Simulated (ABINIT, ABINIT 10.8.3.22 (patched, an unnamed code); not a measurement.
# BN (Qingsongite): one start, several treatments of the self-energy

Aim: compare treatments of exchange, screening and correlation for the gap of BN (Qingsongite).

Method: LDA and many-body steps on it, plane waves, in ABINIT 10.8.3.22 (patched build).

**1. Starting point**

It takes space group F-43m (No. 216, cubic). Conventional cell: a = 3.615 Å, b = 3.615 Å, c = 3.615 Å, α = 90.00°, β = 90.00°, γ = 90.00°. Nearest to B lie 4 N at 1.57 Å. Nearest to N lie 4 B at 1.57 Å. Farther neighbours and most contacts between anions are not listed.

The cell and positions come from the Crystallography Open Database and are kept as given unless a step says otherwise.

**2. Empty states on the mesh, 6×6×6 mesh, 85 bands**

This step: ABINIT 10.8.3.22 (patched build); DFT, LDA, plane waves, norm-conserving pseudopotentials.

The sums over transitions need many empty states on a uniform mesh; this step solves for them.

Contents of run.abi:

```
acell 3*1.0 Angstrom
rprim 
  -0.000000000000 1.807500000000 1.807500000000
  1.807500000000 0.000000000000 1.807500000000
  1.807500000000 1.807500000000 -0.000000000000
ntypat 2
znucl 5 7
natom 2
typat 1 2
xred 
  0.000000000000 0.000000000000 0.000000000000
  0.250000000000 0.250000000000 0.250000000000
pp_dirpath "pseudos"
pseudos "B.upf, N.upf"
ecut 36
ngkpt 6 6 6
nshiftk 1
shiftk 0 0 0
kptopt 1
chksymbreak 0
iscf -2
irdden 1
istwfk *1
nband 85
nbdbuf 6
tolwfr 1e-09
nstep 60
prtvol 0
indata_prefix "in"
outdata_prefix "out"
tmpdata_prefix "tmp"
```

Started as:

```console
$ abinit run.abi > log
```

Numbers of over 12 decimals in the logs are rounded to 6 here.

Output:

```text
.Version 10.8.3.22 of ABINIT. v10.8.2 released Aug 2026.

 Symmetries : space group F-4 3 m (#216); Bravais cF (face-center cubic)
[... echo of the input left out ...]
== DATASET  1 ==================================================================
-   mpi_nproc: 1, omp_nthreads: -1 (-1 if OMP is not activated)

--- !DatasetInfo
iteration_state: {dtset: 1, }
dimensions: {natom: 2, nkpt: 16, mband: 85, nsppol: 1, nspinor: 1, nspden: 1, mpw: 869, }
cutoff_energies: {ecut:  36.0, pawecutdg:  -1.0, }
[...]
6.42322    6.42322    6.42322    6.57062    6.90154    6.90154    6.90154    7.35821
   7.35821    7.39067    7.39067    7.39067    7.41187    7.41187    7.41187    7.50867
   7.50867    7.50867    7.61745    7.61761    7.62209
 prteigrs : prtvol=0 or 1, do not print more k-points.

== END DATASET(S) ==============================================================
================================================================================

 -outvars: echo values of variables after computation  --------
            nband          85
             nkpt          16
          spgroup         216
 [... the other variables as echoed above ...]

 Calculation completed.
```

Elapsed: 24 s, on 1 MPI rank of Arm Neoverse V1, shared host; peak memory 0.07 GiB.

This step gave:

| Property | Result |
| --- | --- |
| gap | 4.420 eV |
| k of the valence top | 0, 0, 0 |
| k of the conduction bottom | 0.5, 0.5, 0 |
| least direct gap | 8.748 eV |
| k points computed | 16 |
| lowest point of the top converged band, above the valence top | 178.8490 eV |

On this mesh the gap is 4.420 eV.

The density comes from a self-consistent run that is not shown.

**3. Screening, 6×6×6 mesh, 34 bands, screening to 141.5 eV**

The RPA dielectric matrix is built and inverted for each q.

This step: RPA screening on LDA, plane waves, norm-conserving pseudopotentials.

run.abi, as its differences from that of step 2:

```diff
@@ -20,10 +20,11 @@
 chksymbreak 0
-iscf -2
-irdden 1
 istwfk *1
-nband 85
-nbdbuf 6
-tolwfr 1e-09
-nstep 60
-prtvol 0
+occopt 1
+irdwfk 1
+optdriver 3
+nband 34
+ecuteps 5.2
+inclvkb 2
+awtr 1
+symchi 1
 indata_prefix "in"
```

Started as:

```console
$ abinit run.abi > log
```

Output:

```text
.Version 10.8.3.22 of ABINIT. v10.8.2 released Aug 2026.

 Symmetries : space group F-4 3 m (#216); Bravais cF (face-center cubic)
[... echo of the input left out ...]
== DATASET  1 ==================================================================
-   mpi_nproc: 1, omp_nthreads: -1 (-1 if OMP is not activated)

--- !DatasetInfo
iteration_state: {dtset: 1, }
dimensions: {natom: 2, nkpt: 16, mband: 34, nsppol: 1, nspinor: 1, nspden: 1, mpw: 869, }
cutoff_energies: {ecut:  36.0, pawecutdg:  -1.0, }
electrons: {nelect:   8.00000000E+00, charge:   0.00000000E+00, occopt:   1.00000000E+00, tsmear:   1.00000000E-02, }

 SCREENING: Calculation of the susceptibility and dielectric matrices

 Based on a program developped by R.W. Godby, V. Olevano, G. Onida, and L. Reining.
 Incorporated in ABINIT by V. Olevano, G.-M. Rignanese, and M. Torrent.
.Using double precision arithmetic ; gwpc =  8

[... cell and pseudopotentials left out ...]
--------------------------------------------------------------------------------

 ==== K-mesh for the wavefunctions ====
 Number of points in the irreducible wedge :    16
[... list of points left out ...]
 Together with 24 symmetry operations and time-reversal symmetry
 yields   216 points in the full Brillouin Zone.

 ==== Q-mesh for the screening function ====
 Number of points in the irreducible wedge :    16
[... list of points left out ...]
 Together with 24 symmetry operations and time-reversal symmetry
 yields   216 points in the full Brillouin Zone.

 setmesh: FFT mesh size selected  =    18x   18x   18
          total number of points  =         5832

 vcoul_init : cutoff-mode = AUXILIARY_FUNCTION
 q-points for optical limit:   1
     1)      0.000010    0.000020    0.000030

- screening: taking advantage of time-reversal symmetry
- Maximum band index for partially occupied states nbvw = 4
- Remaining bands to be divided among processors   nbcw = 30
- Number of bands treated by each node ~30

 Number of electrons calculated from density =    8.0000; Expected =    8.0000
 average of density, n =  0.100376
 r_s =    1.3348
 omega_plasma =   30.5612 [eV]

 calculating chi0 at frequencies [eV] :
  1    0.000000E+00    0.000000E+00
  2    0.000000E+00    3.056116E+01

--------------------------------------------------------------------------------
  q-point number  1        q = ( 0.000000, 0.000000, 0.000000) [r.l.u.]
--------------------------------------------------------------------------------
[... chi0 elements left out ...]
 For q-point:  0.000010 0.000020 0.000030
  dielectric constant =   4.4430
  dielectric constant without local fields =   4.7882

  Average fulfillment of the sum rule on Im[epsilon] for q-point    1 :     69.95  [%]
[... wings left out ...]
  q-point number  2        q = ( 0.166667, 0.000000, 0.000000) [r.l.u.]
--------------------------------------------------------------------------------
[... chi0 elements left out ...]
  Average fulfillment of the sum rule on Im[epsilon] for q-point    2 :     90.67  [%]

 [... 14 further q-points ...]
```

Elapsed: 14 s, on 1 MPI rank; peak memory 0.11 GiB.

This step gave:

- ε∞ with local fields, on this mesh, along the program's q direction: 4.443
- the same without local fields: 4.788
- plasma frequency: 30.56 eV
- plane waves in the screening matrix: 59

Local fields lower ε∞ by 7 %. On a Γ-centred mesh this coarse the value itself is usually too large, while a short band sum pulls it down.

**4. G0W0, Godby-Needs plasmon pole**

The self-energy is evaluated for the states that the input lists, and the levels follow from it, in one-shot runs by the linearised quasiparticle equation.

This step: G0W0 on LDA, plane waves, norm-conserving pseudopotentials.

run.abi, as its differences from that of step 3:

```diff
@@ -23,8 +23,17 @@
 irdwfk 1
-optdriver 3
+optdriver 4
 nband 34
+gwcalctyp 0
+ecutsigx 36
+symsigma 1
+nkptgw 2
+kptgw 
+  0.0000000000 0.0000000000 0.0000000000
+  0.5000000000 0.5000000000 0.0000000000
+bdgw 
+  2 7
+  3 6
 ecuteps 5.2
-inclvkb 2
-awtr 1
-symchi 1
+irdscr 1
+ppmodel 1
 indata_prefix "in"
```

Started as:

```console
$ abinit run.abi > log
```

Output:

```text
.Version 10.8.3.22 of ABINIT. v10.8.2 released Aug 2026.

 Symmetries : space group F-4 3 m (#216); Bravais cF (face-center cubic)
[... echo of the input left out ...]
== DATASET  1 ==================================================================
-   mpi_nproc: 1, omp_nthreads: -1 (-1 if OMP is not activated)

--- !DatasetInfo
iteration_state: {dtset: 1, }
dimensions: {natom: 2, nkpt: 16, mband: 34, nsppol: 1, nspinor: 1, nspden: 1, mpw: 869, }
cutoff_energies: {ecut:  36.0, pawecutdg:  -1.0, }
electrons: {nelect:   8.00000000E+00, charge:   0.00000000E+00, occopt:   1.00000000E+00, tsmear:   1.00000000E-02, }

 SIGMA: Calculation of the GW corrections

 Based on a program developped by R.W. Godby, V. Olevano, G. Onida, and L. Reining.
 Incorporated in ABINIT by V. Olevano, G.-M. Rignanese, and M. Torrent.
.Using double precision arithmetic ; gwpc =  8

[... cell and pseudopotentials left out ...]
--------------------------------------------------------------------------------

 ==== K-mesh for the wavefunctions ====
 Number of points in the irreducible wedge :    16
[... list of points left out ...]
 Together with 24 symmetry operations and time-reversal symmetry
 yields   216 points in the full Brillouin Zone.

 ==== Q-mesh for screening function ====
 Number of points in the irreducible wedge :    16
[... list of points left out ...]
 Together with 24 symmetry operations and time-reversal symmetry
 yields   216 points in the full Brillouin Zone.

 vcoul_init : cutoff-mode = AUXILIARY_FUNCTION
 q-points for optical limit:   1
     1)      0.000010    0.000020    0.000030
 setmesh: FFT mesh size selected  =    25x   25x   25
          total number of points  =        15625

 Number of electrons calculated from density =    8.0000; Expected =    8.0000
 average of density, n =  0.100376
 r_s =    1.3348
 omega_plasma =   30.5612 [eV]

 === KS Band Gaps ===
  >>>> For spin  1
   Minimum direct gap =   8.7475 [eV], located at k-point      :   0.0000  0.0000  0.0000
   Fundamental gap    =   4.4200 [eV], Top of valence bands at :   0.0000  0.0000  0.0000
                                       Bottom of conduction at :   0.5000  0.5000  0.0000
 SIGMA fundamental parameters:
 PLASMON POLE MODEL  1
 number of plane-waves for SigmaX                  869
 number of plane-waves for SigmaC and W             59
 number of plane-waves for wavefunctions           869
 number of bands                                    34
 number of independent spin polarizations            1
 number of spinorial components                      1
 number of k-points in IBZ                          16
 number of q-points in IBZ                          16
 number of symmetry operations                      24
 number of k-points in BZ                          216
 number of q-points in BZ                          216
 number of frequencies for dSigma/dE                 9
 frequency step for dSigma/dE [eV]                0.25
 number of omega for Sigma on real axis              0
 max omega for Sigma on real axis  [eV]           0.00
 zcut for avoiding poles [eV]                     0.10

 EPSILON^-1 parameters (SCR file):
 dimension of the eps^-1 matrix on file             59
 dimension of the eps^-1 matrix used                59
 number of plane-waves for wavefunctions           869
 number of bands                                    34
 number of q-points in IBZ                          16
 number of frequencies                               2
 number of real frequencies                          1
 number of imag frequencies                          1

 matrix elements of self-energy operator (all in [eV])

 Perturbative Calculation

--- !SelfEnergy_ee
iteration_state: {dtset: 1, }
kpoint     : [   0.000,    0.000,    0.000, ]
spin       : 1
KS_gap     :    8.748
QP_gap     :   10.879
Delta_QP_KS:    2.132
data: !SigmaeeData |
     Band     E0 <VxcDFT>   SigX SigC(E0)      Z dSigC/dE  Sig(E)    E-E0       E
        2   8.006 -18.334 -22.055   2.904   0.829  -0.207 -19.011  -0.677   7.329
        3   8.006 -18.334 -22.055   2.904   0.829  -0.207 -19.011  -0.677   7.329
        4   8.006 -18.334 -22.055   2.904   0.829  -0.207 -19.011  -0.677   7.329
        5  16.753 -13.840  -7.141  -4.973   0.843  -0.186 -12.385   1.455  18.209
        6  16.753 -13.840  -7.141  -4.973   0.843  -0.186 -12.385   1.455  18.209
        7  16.753 -13.840  -7.141  -4.973   0.843  -0.186 -12.385   1.455  18.209

--- !SelfEnergy_ee
iteration_state: {dtset: 1, }
kpoint     : [   0.500,    0.500,    0.000, ]
spin       : 1
KS_gap     :    9.351
QP_gap     :   11.476
Delta_QP_KS:    2.126
data: !SigmaeeData |
     Band     E0 <VxcDFT>   SigX SigC(E0)      Z dSigC/dE  Sig(E)    E-E0       E
        3   3.075 -16.416 -21.623   3.829   0.818  -0.222 -17.543  -1.127   1.948
        4   3.075 -16.416 -21.623   3.829   0.818  -0.222 -17.543  -1.127   1.948
        5  12.426 -12.866  -7.423  -4.274   0.854  -0.171 -11.867   0.999  13.425
        6  17.261 -12.887  -6.730  -4.842   0.851  -0.175 -11.768   1.119  18.379

== END DATASET(S) ==============================================================
================================================================================

 -outvars: echo values of variables after computation  --------
           etotal      0.0000000000E+00
            nband          34
             nkpt          16
          spgroup         216
 [... the other variables as echoed above ...]

 Calculation completed.
```

The job ended after 3.3 s (1 MPI rank; peak memory 0.11 GiB).

Numbers from this step:

- G0W0 gap on the points computed: 6.096 eV
- starting gap on the mesh: 4.420 eV
- k of the valence top: 0, 0, 0
- k of the conduction bottom: 0.5, 0.5, 0
- Z at the valence top: 0.829
- Z at the conduction bottom: 0.854
- least direct G0W0 gap on the computed points: 10.88 eV

The gap on the mesh goes from 4.42 eV to 6.10 eV, a correction of +1.68 eV.

**5. G0W0, von der Linden-Horsch plasmon pole**

run.abi, as its differences from that of step 4:

```diff
@@ -37,3 +37,3 @@
 irdscr 1
-ppmodel 1
+ppmodel 3
 indata_prefix "in"
```

Started as:

```console
$ abinit run.abi > log
```

Output:

```text
.Version 10.8.3.22 of ABINIT. v10.8.2 released Aug 2026.

 Symmetries : space group F-4 3 m (#216); Bravais cF (face-center cubic)
[... echo of the input left out ...]
== DATASET  1 ==================================================================
-   mpi_nproc: 1, omp_nthreads: -1 (-1 if OMP is not activated)

--- !DatasetInfo
iteration_state: {dtset: 1, }
dimensions: {natom: 2, nkpt: 16, mband: 34, nsppol: 1, nspinor: 1, nspden: 1, mpw: 869, }
cutoff_energies: {ecut:  36.0, pawecutdg:  -1.0, }
electrons: {nelect:   8.00000000E+00, charge:   0.00000000E+00, occopt:   1.00000000E+00, tsmear:   1.00000000E-02, }

 SIGMA: Calculation of the GW corrections

 Based on a program developped by R.W. Godby, V. Olevano, G. Onida, and L. Reining.
 Incorporated in ABINIT by V. Olevano, G.-M. Rignanese, and M. Torrent.
.Using double precision arithmetic ; gwpc =  8

[... cell and pseudopotentials left out ...]
--------------------------------------------------------------------------------

 ==== K-mesh for the wavefunctions ====
 Number of points in the irreducible wedge :    16
[... list of points left out ...]
 Together with 24 symmetry operations and time-reversal symmetry
 yields   216 points in the full Brillouin Zone.

 ==== Q-mesh for screening function ====
 Number of points in the irreducible wedge :    16
[... list of points left out ...]
 Together with 24 symmetry operations and time-reversal symmetry
 yields   216 points in the full Brillouin Zone.

 vcoul_init : cutoff-mode = AUXILIARY_FUNCTION
 q-points for optical limit:   1
     1)      0.000010    0.000020    0.000030
 setmesh: FFT mesh size selected  =    25x   25x   25
          total number of points  =        15625

 Number of electrons calculated from density =    8.0000; Expected =    8.0000
[...]
number of omega for Sigma on real axis              0
 max omega for Sigma on real axis  [eV]           0.00
 zcut for avoiding poles [eV]                     0.10

 EPSILON^-1 parameters (SCR file):
 dimension of the eps^-1 matrix on file             59
 dimension of the eps^-1 matrix used                59
 number of plane-waves for wavefunctions           869
 number of bands                                    34
 number of q-points in IBZ                          16
 number of frequencies                               2
 number of real frequencies                          1
 number of imag frequencies                          1

 matrix elements of self-energy operator (all in [eV])

 Perturbative Calculation

--- !SelfEnergy_ee
iteration_state: {dtset: 1, }
kpoint     : [   0.000,    0.000,    0.000, ]
spin       : 1
KS_gap     :    8.748
QP_gap     :   10.922
Delta_QP_KS:    2.174
data: !SigmaeeData |
     Band     E0 <VxcDFT>   SigX SigC(E0)      Z dSigC/dE  Sig(E)    E-E0       E
        2   8.006 -18.334 -22.055   2.659   0.854  -0.171 -19.241  -0.907   7.099
        3   8.006 -18.334 -22.055   2.659   0.854  -0.171 -19.241  -0.907   7.099
        4   8.006 -18.334 -22.055   2.659   0.854  -0.171 -19.241  -0.907   7.099
[...]
--- !SelfEnergy_ee
iteration_state: {dtset: 1, }
kpoint     : [   0.500,    0.500,    0.000, ]
spin       : 1
KS_gap     :    9.351
QP_gap     :   11.598
Delta_QP_KS:    2.247
data: !SigmaeeData |
     Band     E0 <VxcDFT>   SigX SigC(E0)      Z dSigC/dE  Sig(E)    E-E0       E
[...]
5  12.426 -12.866  -7.423  -4.582   0.877  -0.140 -12.111   0.755  13.181
        6  17.261 -12.887  -6.730  -5.122   0.877  -0.141 -11.980   0.907  18.167

== END DATASET(S) ==============================================================
================================================================================

 -outvars: echo values of variables after computation  --------
           etotal      0.0000000000E+00
            nband          34
             nkpt          16
          spgroup         216
 [... the other variables as echoed above ...]

 Calculation completed.
```

It took 2.4 s on 1 MPI rank; peak memory 0.11 GiB.

This step gave:

- G0W0 gap on the points computed: 6.082 eV
- starting gap on the mesh: 4.420 eV
- k of the valence top: 0, 0, 0
- k of the conduction bottom: 0.5, 0.5, 0
- Z at the valence top: 0.854
- Z at the conduction bottom: 0.877
- least direct G0W0 gap on the computed points: 10.92 eV

Against G0W0 in ABINIT (6×6×6 mesh, 34 bands, screening to 141.5 eV, Godby-Needs plasmon pole), the gap moves by −0.014 eV.

**6. G0W0, Hybertsen-Louie plasmon pole**

run.abi, as its differences from that of step 5:

```diff
@@ -37,3 +37,3 @@
 irdscr 1
-ppmodel 3
+ppmodel 2
 indata_prefix "in"
```

Started as:

```console
$ abinit run.abi > log
```

Output:

```text
.Version 10.8.3.22 of ABINIT. v10.8.2 released Aug 2026.

 Symmetries : space group F-4 3 m (#216); Bravais cF (face-center cubic)
[... echo of the input left out ...]
== DATASET  1 ==================================================================
-   mpi_nproc: 1, omp_nthreads: -1 (-1 if OMP is not activated)

--- !DatasetInfo
iteration_state: {dtset: 1, }
dimensions: {natom: 2, nkpt: 16, mband: 34, nsppol: 1, nspinor: 1, nspden: 1, mpw: 869, }
cutoff_energies: {ecut:  36.0, pawecutdg:  -1.0, }
[...]
Band     E0 <VxcDFT>   SigX SigC(E0)      Z dSigC/dE  Sig(E)    E-E0       E
[...]
5  12.426 -12.866  -7.423  -4.501   0.872  -0.147 -12.045   0.821  13.247
        6  17.261 -12.887  -6.730  -5.034   0.868  -0.152 -11.913   0.974  18.235

== END DATASET(S) ==============================================================
================================================================================

 -outvars: echo values of variables after computation  --------
           etotal      0.0000000000E+00
            nband          34
             nkpt          16
          spgroup         216
 [... the other variables as echoed above ...]

 Calculation completed.
```

It took 3.6 s on 1 MPI rank; peak memory 0.11 GiB.

This step gave:

```yaml
g0w0_gap_on_the_points_computed: 6.161 eV
starting_gap_on_the_mesh: 4.420 eV
k_of_the_valence_top: 0, 0, 0
k_of_the_conduction_bottom: 0.5, 0.5, 0
least_direct_g0w0_gap_on_the_computed_points: 11.04 eV
```

Against G0W0 in ABINIT (6×6×6 mesh, 34 bands, screening to 141.5 eV, Godby-Needs plasmon pole), the gap moves by +0.065 eV.

(Continued in part 2 of 2.)

[Paths, hosts, dates, memory and timing lines, banners, echoed tables and standing remarks are left out of the program output.]

[Logs are printed without paths, hosts, clocks, repeated set-up lines and the standing remarks that a program may print on its own settings, such as how far it seeks lower states.]

[Runs of the session that timed out or met a known fault of the program may be left out.]

[Hosts, paths, dates, database ids (printed as entryN), source tags and the programs' standing remarks are cut or masked in the printed files.]

[G0W0 gaps are taken among the corrected bands and points alone; a level outside them can change the order at an edge.]

[Where the unnamed code stands beside ABINIT at settings called matched, ABINIT's density can come from a denser mesh and the files from another edition; pairs whose starting gaps differed by over 0.03 eV were left out, so agreement reads better than it is.]
